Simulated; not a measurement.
# Collinear magnetic orders of CrCl3, part 2 of 2

A self-consistent run ends on one state, which hangs on the start. Several orders of CrCl3 are therefore started and their energies compared.

Plane-wave spin-polarised DFT; first run at PBE with U = 3.5 eV on Cr d; each input names its own settings.

So far, largest site moment (μB): step 2 (order 1, typed as ferro ++) 2.81; step 3 (run 2 (antiferro q=(0,1/2,1/2) +−−+)) 2.80; step 4 (order 3, typed as antiferro q=(1/2,1/2,1/2) +−+−) 2.78.

### Step 5. Run 4 (antiferro +−)

Level of this step: PBE with U = 3.5 eV on Cr d; plane-wave spin-polarised DFT, collinear, default PAW files, self-consistent single point.

To compare like with like, the orbital state of the lowest run so far is carried over.

Input file input.yaml:

```yaml
crystal:
  lattice:
    - [2.9980550308, 1.7309278791, 5.9617363935]
    - [-2.9980550308, 1.7309278791, 5.9617363935]
    - [0.0, -3.4618557582, 5.9617363935]
  atoms:
    - { symbol: Cr, position: [0.33346941, 0.33346941, 0.33346941], spin: 3.0 }
    - { symbol: Cr, position: [0.66653059, 0.66653059, 0.66653059], spin: -3.0 }
    - { symbol: Cl, position: [0.7189922, 0.07437532, 0.43065408] }
    - { symbol: Cl, position: [0.92562468, 0.56934592, 0.2810078] }
    - { symbol: Cl, position: [0.07437532, 0.43065408, 0.7189922] }
    - { symbol: Cl, position: [0.56934592, 0.2810078, 0.92562468] }
    - { symbol: Cl, position: [0.2810078, 0.92562468, 0.56934592] }
    - { symbol: Cl, position: [0.43065408, 0.7189922, 0.07437532] }
magnetization:
  spin_polarized: true
kpoints:
  mp_grid: { grid: [6, 6, 6] }
hamiltonian:
  xc: pbe
  hubbard:
    occupation_matrices:
      a0_more:
        matrix:
          - [0.9874, 0.0, 0.0, 0.0, 0.0]
          - [0.0, 0.6078, 0.0, 0.2679, -0.0004]
          - [0.0, 0.0, 0.6078, -0.0004, -0.2679]
          - [0.0, 0.2679, -0.0004, 0.8, 0.0]
          - [0.0, -0.0004, -0.2679, 0.0, 0.8]
      a0_less:
        matrix:
          - [0.0646, 0.0, 0.0, 0.0, 0.0]
          - [0.0, 0.1842, 0.0, -0.0815, 0.0001]
          - [0.0, 0.0, 0.1842, 0.0001, 0.0815]
          - [0.0, -0.0815, 0.0001, 0.1291, 0.0]
          - [0.0, 0.0001, 0.0815, 0.0, 0.1291]
      a1_more:
        matrix:
          - [0.9874, 0.0, 0.0, 0.0, 0.0]
          - [0.0, 0.6078, 0.0, 0.2679, -0.0004]
          - [0.0, 0.0, 0.6078, -0.0004, -0.2679]
          - [0.0, 0.2679, -0.0004, 0.8, 0.0]
          - [0.0, -0.0004, -0.2679, 0.0, 0.8]
      a1_less:
        matrix:
          - [0.0646, 0.0, 0.0, 0.0, 0.0]
          - [0.0, 0.1842, 0.0, -0.0815, 0.0001]
          - [0.0, 0.0, 0.1842, 0.0001, 0.0815]
          - [0.0, -0.0815, 0.0001, 0.1291, 0.0]
          - [0.0, 0.0001, 0.0815, 0.0, 0.1291]
    sites:
      - { site: 0, l: d, u_eff: 3.5, starting_ns: [{ spin: up, occupation_matrix: a0_more }, { spin: down, occupation_matrix: a0_less }] }
      - { site: 1, l: d, u_eff: 3.5, starting_ns: [{ spin: up, occupation_matrix: a1_less }, { spin: down, occupation_matrix: a1_more }] }
scf:
  occupations: { method: fermi_dirac, width: 0.1 }
  lower_state_search: "off"
checkpoint:
  write: ground.run
  compress: false
  write_wavefunctions: false
  write_every: 100000
```

Launch:

```
> dft run input.yaml --threads 4 --pin off --max-ram 8192MiB --backend cpu --events-out ev --progress --plain --runs-dir out
```

Numbers of over 12 decimals in the logs are rounded to 6 here.

Log:

```text
[...]
Crystal: 8 atoms, lattice volume = 185.628 Å³
Basis set: ecut = 420 eV, 3601 PW (Γ)
Bands: 46, of which v1, the nominal top of the filled ones, is band 35 counted from 1 (34 counted from 0)
Symmetry: 3 space group operations
[...]
k-points: 40 of 216 (time reversal used)
[...]
Starting moments: Σ|m| = 6 μB on 2 of 8 sites
[...]
Free energy (F): -13237.560756 eV
[...]
Internal energy: -13237.560745 eV  (E = F + TS)
E sigma→0 (E₀):  -13237.560750 eV
Entropy (-TS):   -0.000011 eV (-0.001 meV/atom)
Fermi energy:    4.117303 eV
[...]
--- Specified on-site occupations, and those of the state reported ---
  electrons in the specified blocks: 8.9884 specified, 8.9894 found
[...]
Occupation matrices written to <dir>
[key lines of the parts left out:]
SCF converged after 19 iterations
Magnetization: 0.0000 μB (35.0000 up, 35.0000 down)
```

Run time: 24 s. Hardware: 4 threads of Arm Neoverse V2, shared host; peak memory 0.89 GiB.

The run ends antiferromagnetic, with moments up to 2.78 μB, 5.10 meV an atom above the first run in free energy.

### Step 6. Start 5: antiferro q=(0,0,1/2) +−−+

The shells start from the occupation matrices of the lowest run so far, in the hope that the orders share one orbital state.

This order needs a doubled cell of 16 atoms.

Input file input.yaml:

```yaml
crystal:
  lattice:
    - [2.9980550308, 1.7309278791, 5.9617363935]
    - [-2.9980550308, 1.7309278791, 5.9617363935]
    - [0.0, -6.9237115164, 11.923472787]
  atoms:
    - { symbol: Cr, position: [0.33346941, 0.33346941, 0.166734705], spin: 3.0 }
    - { symbol: Cr, position: [0.33346941, 0.33346941, 0.666734705], spin: -3.0 }
    - { symbol: Cr, position: [0.66653059, 0.66653059, 0.333265295], spin: -3.0 }
    - { symbol: Cr, position: [0.66653059, 0.66653059, 0.833265295], spin: 3.0 }
    - { symbol: Cl, position: [0.7189922, 0.07437532, 0.21532704] }
    - { symbol: Cl, position: [0.7189922, 0.07437532, 0.71532704] }
    - { symbol: Cl, position: [0.92562468, 0.56934592, 0.1405039] }
    - { symbol: Cl, position: [0.92562468, 0.56934592, 0.6405039] }
    - { symbol: Cl, position: [0.07437532, 0.43065408, 0.3594961] }
    - { symbol: Cl, position: [0.07437532, 0.43065408, 0.8594961] }
    - { symbol: Cl, position: [0.56934592, 0.2810078, 0.46281234] }
    - { symbol: Cl, position: [0.56934592, 0.2810078, 0.96281234] }
    - { symbol: Cl, position: [0.2810078, 0.92562468, 0.28467296] }
    - { symbol: Cl, position: [0.2810078, 0.92562468, 0.78467296] }
    - { symbol: Cl, position: [0.43065408, 0.7189922, 0.03718766] }
    - { symbol: Cl, position: [0.43065408, 0.7189922, 0.53718766] }
magnetization:
  spin_polarized: true
kpoints:
  mp_grid: { grid: [6, 6, 3] }
hamiltonian:
  xc: pbe
  hubbard:
    occupation_matrices:
      a0_more:
        matrix:
          - [0.9874, 0.0, 0.0, 0.0, 0.0]
          - [0.0, 0.6078, 0.0, 0.2679, -0.0004]
          - [0.0, 0.0, 0.6078, -0.0004, -0.2679]
          - [0.0, 0.2679, -0.0004, 0.8, 0.0]
          - [0.0, -0.0004, -0.2679, 0.0, 0.8]
      a0_less:
        matrix:
          - [0.0646, 0.0, 0.0, 0.0, 0.0]
          - [0.0, 0.1842, 0.0, -0.0815, 0.0001]
          - [0.0, 0.0, 0.1842, 0.0001, 0.0815]
          - [0.0, -0.0815, 0.0001, 0.1291, 0.0]
          - [0.0, 0.0001, 0.0815, 0.0, 0.1291]
      a1_more:
        matrix:
          - [0.9874, 0.0, 0.0, 0.0, 0.0]
          - [0.0, 0.6078, 0.0, 0.2679, -0.0004]
          - [0.0, 0.0, 0.6078, -0.0004, -0.2679]
          - [0.0, 0.2679, -0.0004, 0.8, 0.0]
          - [0.0, -0.0004, -0.2679, 0.0, 0.8]
      a1_less:
        matrix:
          - [0.0646, 0.0, 0.0, 0.0, 0.0]
          - [0.0, 0.1842, 0.0, -0.0815, 0.0001]
          - [0.0, 0.0, 0.1842, 0.0001, 0.0815]
          - [0.0, -0.0815, 0.0001, 0.1291, 0.0]
          - [0.0, 0.0001, 0.0815, 0.0, 0.1291]
    sites:
      - { site: 0, l: d, u_eff: 3.5, starting_ns: [{ spin: up, occupation_matrix: a0_more }, { spin: down, occupation_matrix: a0_less }] }
      - { site: 1, l: d, u_eff: 3.5, starting_ns: [{ spin: up, occupation_matrix: a0_less }, { spin: down, occupation_matrix: a0_more }] }
      - { site: 2, l: d, u_eff: 3.5, starting_ns: [{ spin: up, occupation_matrix: a1_less }, { spin: down, occupation_matrix: a1_more }] }
      - { site: 3, l: d, u_eff: 3.5, starting_ns: [{ spin: up, occupation_matrix: a1_more }, { spin: down, occupation_matrix: a1_less }] }
scf:
  occupations: { method: fermi_dirac, width: 0.1 }
  lower_state_search: "off"
checkpoint:
  write: ground.run
  compress: false
  write_wavefunctions: false
  write_every: 100000
```

Log:

```text
[...]
Crystal: 16 atoms, lattice volume = 371.255 Å³
Basis set: ecut = 420 eV, 7251 PW (Γ)
Bands: 92, of which v1, the nominal top of the filled ones, is band 70 counted from 1 (69 counted from 0)
Symmetry: 2 space group operations
[...]
k-points: 56 of 108
[...]
Starting moments: Σ|m| = 12 μB on 4 of 16 sites
[...]
Free energy (F): -26475.141359 eV
[...]
Internal energy: -26475.141336 eV  (E = F + TS)
E sigma→0 (E₀):  -26475.141347 eV
Entropy (-TS):   -0.000024 eV (-0.001 meV/atom)
Fermi energy:    4.122762 eV
[...]
--- Specified on-site occupations, and those of the state reported ---
  electrons in the specified blocks: 17.9768 specified, 17.9764 found
[...]
Occupation matrices written to <dir>
[key lines of the parts left out:]
SCF converged after 17 iterations
Magnetization: 0.0000 μB (70.0000 up, 70.0000 down)
```

It took 48 s on 4 threads; peak memory 3.2 GiB.

The run ends antiferromagnetic, with moments up to 2.79 μB, 3.86 meV an atom above the first run in free energy.

### Step 7. Run 6 (antiferro q=(0,0,1/2) +−+−)

The shells start from the occupation matrices of the lowest run so far, in the hope that the orders share one orbital state.

The cell is doubled to 16 atoms to hold this order.

input.yaml: that of step 6 with these lines changed.

```diff
@@ -8,4 +8,4 @@
     - { symbol: Cr, position: [0.33346941, 0.33346941, 0.666734705], spin: -3.0 }
-    - { symbol: Cr, position: [0.66653059, 0.66653059, 0.333265295], spin: -3.0 }
-    - { symbol: Cr, position: [0.66653059, 0.66653059, 0.833265295], spin: 3.0 }
+    - { symbol: Cr, position: [0.66653059, 0.66653059, 0.333265295], spin: 3.0 }
+    - { symbol: Cr, position: [0.66653059, 0.66653059, 0.833265295], spin: -3.0 }
     - { symbol: Cl, position: [0.7189922, 0.07437532, 0.21532704] }
@@ -61,4 +61,4 @@
       - { site: 1, l: d, u_eff: 3.5, starting_ns: [{ spin: up, occupation_matrix: a0_less }, { spin: down, occupation_matrix: a0_more }] }
-      - { site: 2, l: d, u_eff: 3.5, starting_ns: [{ spin: up, occupation_matrix: a1_less }, { spin: down, occupation_matrix: a1_more }] }
-      - { site: 3, l: d, u_eff: 3.5, starting_ns: [{ spin: up, occupation_matrix: a1_more }, { spin: down, occupation_matrix: a1_less }] }
+      - { site: 2, l: d, u_eff: 3.5, starting_ns: [{ spin: up, occupation_matrix: a1_more }, { spin: down, occupation_matrix: a1_less }] }
+      - { site: 3, l: d, u_eff: 3.5, starting_ns: [{ spin: up, occupation_matrix: a1_less }, { spin: down, occupation_matrix: a1_more }] }
 scf:
```

Log:

```text
[...]
Crystal: 16 atoms, lattice volume = 371.255 Å³
Basis set: ecut = 420 eV, 7251 PW (Γ)
Bands: 92, of which v1, the nominal top of the filled ones, is band 70 counted from 1 (69 counted from 0)
Symmetry: 2 space group operations
[...]
k-points: 56 of 108
[...]
Starting moments: Σ|m| = 12 μB on 4 of 16 sites
[...]
Free energy (F): -26475.169929 eV
[...]
Internal energy: -26475.169907 eV  (E = F + TS)
E sigma→0 (E₀):  -26475.169918 eV
Entropy (-TS):   -0.000021 eV (-0.001 meV/atom)
Fermi energy:    4.122080 eV
[...]
--- Specified on-site occupations, and those of the state reported ---
  electrons in the specified blocks: 17.9768 specified, 17.9762 found
[...]
Occupation matrices written to <dir>
[key lines of the parts left out:]
SCF converged after 16 iterations
Magnetization: 0.0000 μB (70.0000 up, 70.0000 down)
```

Elapsed: 47 s, on 4 threads; peak memory 3.2 GiB; 3.1 min of CPU time.

The run ends antiferromagnetic, with moments up to 2.80 μB, 2.08 meV an atom above the first run in free energy.

### Step 8. Ranking

Lowest of the starts tried; no proof of the ground state. Ranking, by row:

```csv
typed order,final state,order kept,energy over the lowest (meV an atom),energy (meV a magnetic atom),largest moment (μB),net moment (μB a cell),atoms
ferro ++,ferromagnetic,yes,0,0,2.813,6,8
"antiferro q=(0,0,1/2) +-+-",antiferromagnetic,yes,2.078,8.31,2.799,0,16
"antiferro q=(0,1/2,1/2) +--+",antiferromagnetic,yes,2.096,8.386,2.799,0,16
"antiferro q=(0,0,1/2) +--+",antiferromagnetic,yes,3.863,15.45,2.789,0,16
antiferro +-,antiferromagnetic,yes,5.104,20.41,2.78,0,8
"antiferro q=(1/2,1/2,1/2) +-+-",antiferromagnetic,yes,5.142,20.57,2.779,0,16
```

### Step 9. Do the couplings give these energies?

Couplings from a run on the lowest state (constrained moments), the nearest shells, then any above a tenth of the largest J:

```csv
pair,distance (Å),mean J (meV),range within the shell (meV)
Cr–Cr,3.46,4.15,0
Cr–Cr,5.96,0.0124,0
Cr–Cr,6.00,0.165,0
Cr–Cr,6.89,0.0334,0
Cr–Cr,6.92,-0.0492,0
Cr–Cr,8.45,-0.00311,0.0067
Cr–Cr,9.14,1.1e-4,0
Cr–Cr,9.16,-0.0016,0
```

With E = −Σ J e·e over ordered pairs, summed pair by pair out to 11.93 Å, the orders cost (meV a magnetic atom):

```csv
typed order,self-consistent,from the couplings
ferro ++,0.0,0.0
"antiferro q=(0,0,1/2) +-+-",8.3,9.5
"antiferro q=(0,1/2,1/2) +--+",8.4,9.6
"antiferro q=(0,0,1/2) +--+",15.5,18.1
antiferro +-,20.4,24.8
"antiferro q=(1/2,1/2,1/2) +-+-",20.6,24.9
```

### Step 10. What came out

```yaml
lowest_state_found: ferromagnetic (typed ferro ++)
largest_site_moment_in_that_state: 2.81 μB
net_moment_a_cell_in_that_state: 6 μB
next_state: antiferromagnetic, 8.31 meV a magnetic atom higher
```

What this shows: Of the runs that finished, the ferromagnetic state from the start «ferro ++» lies lowest, with moments up to 2.81 μB, 8.3 meV a magnetic atom below the next, an antiferromagnetic state. The moments on Cr change by no more than 2 % between the orders, so they keep their size. The couplings rank the orders as the self-consistent runs do; the largest miss is 4.38 meV, on an order at 20.6 meV.

Caveats: Only 6 distinct collinear end states were compared; further patterns, canted and longer-period orders are not in the ranking. The cell is a computed entry of a database, at its computed volume; whether it is the phase that this substance takes at low temperature was not checked, so the results belong to this structure alone.

[Logs and program files are shortened in this print: banners, set-up blocks, solver, clock and traceback lines can be left out without a mark of their own.]

[Logs are printed without paths, hosts, clocks, repeated set-up lines and the standing remarks that a program may print on its own settings, such as how far it seeks lower states.]

[Hosts, paths, dates, database ids (printed as entryN), source tags and the programs' standing remarks are cut or masked in the printed files.]

[Where a cell is said to come from a database of computed structures, the database is the Materials Project.]
